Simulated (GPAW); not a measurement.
Computed results, one entry a study.

```cif
data_ba2srteo6
_symmetry_space_group_name_H-M 'R-3:H'
_symmetry_Int_Tables_number 148
_cell_length_a 6.1889
_cell_length_b 6.1889
_cell_length_c 14.8998
_cell_angle_alpha 90.000
_cell_angle_beta 90.000
_cell_angle_gamma 120.000
_cell_volume 494.25
loop_
_atom_site_label
_atom_site_type_symbol
_atom_site_symmetry_multiplicity
_atom_site_Wyckoff_symbol
_atom_site_fract_x
_atom_site_fract_y
_atom_site_fract_z
_atom_site_occupancy
Ba1 Ba 6 c 0.33333 0.66667 0.41461 1
Te1 Te 3 b 0.33333 0.66667 0.16667 1
Sr1 Sr 3 a 0.00000 0.00000 0.00000 1
O1 O 18 f 0.03992 0.57101 0.24257 1
_calc_subject 'O K ELNES/XANES of Ba2SrTeO6 (R-3) from DFT'
_calc_method 'X-ray absorption from dipole matrix elements to empty bands, plane-wave PAW LDA (and 1 further level or step)'
_calc_program 'GPAW 26.7.0'
_calc_settings_of_one_run 'absorber element O, edge K, core hole FCH, cutoff 500 eV, 3×3×3 k-mesh, smearing width 0.02 eV, charge keyword 0 e, hole distance 6.118 Å, k mesh spectrum 4×4×4, empty bands 101, core width tabulated 0.1559 eV'
_calc_cost '6 runs, 2 min in all on 4 MPI ranks of AMD EPYC 9R14 (Zen 4), shared host (the runs of this entry)'
_calc_notes 'The holes are only 6.1 Å apart, so the shape is probably not converged with cell size; no larger cell was run here. The mesh is coarse (0.31 Å⁻¹ between points), so small maxima may be mesh ripples. The structure is a computed Materials Project entry and may be a hypothetical form.'
_calc_absorber_and_edge 'O K, atom 5 of the ground-state input (counted from 1)'
_calc_surroundings '1 Te at 1.96 Å (terminal, site symmetry 1)'
_calc_highest_intensity_below_16_ev '3.5 eV above the zero, height 2.43'
_calc_photon_energy_of_the_zero_with_the_added_terms '525.1 eV (raw 534.0 eV; LDA puts this hole about 4 eV below PBE, itself good to a few eV)'
```

[Logs are printed without paths, hosts, clocks, repeated set-up lines and the standing remarks that a program may print on its own settings, such as how far it seeks lower states.]

[Hosts, paths, dates, database ids (printed as entryN), source tags and the programs' standing remarks are cut or masked in the printed files.]

[Lists of maxima count a maximum above −3 eV only where it reaches 4 % of the highest in the window and stands out from its surroundings by 2 % of it (1.5 % where it reaches 55 %); shoulders and weaker maxima are passed over, and of the rest the first, up to two pre-edge ones and the few strongest are named.]
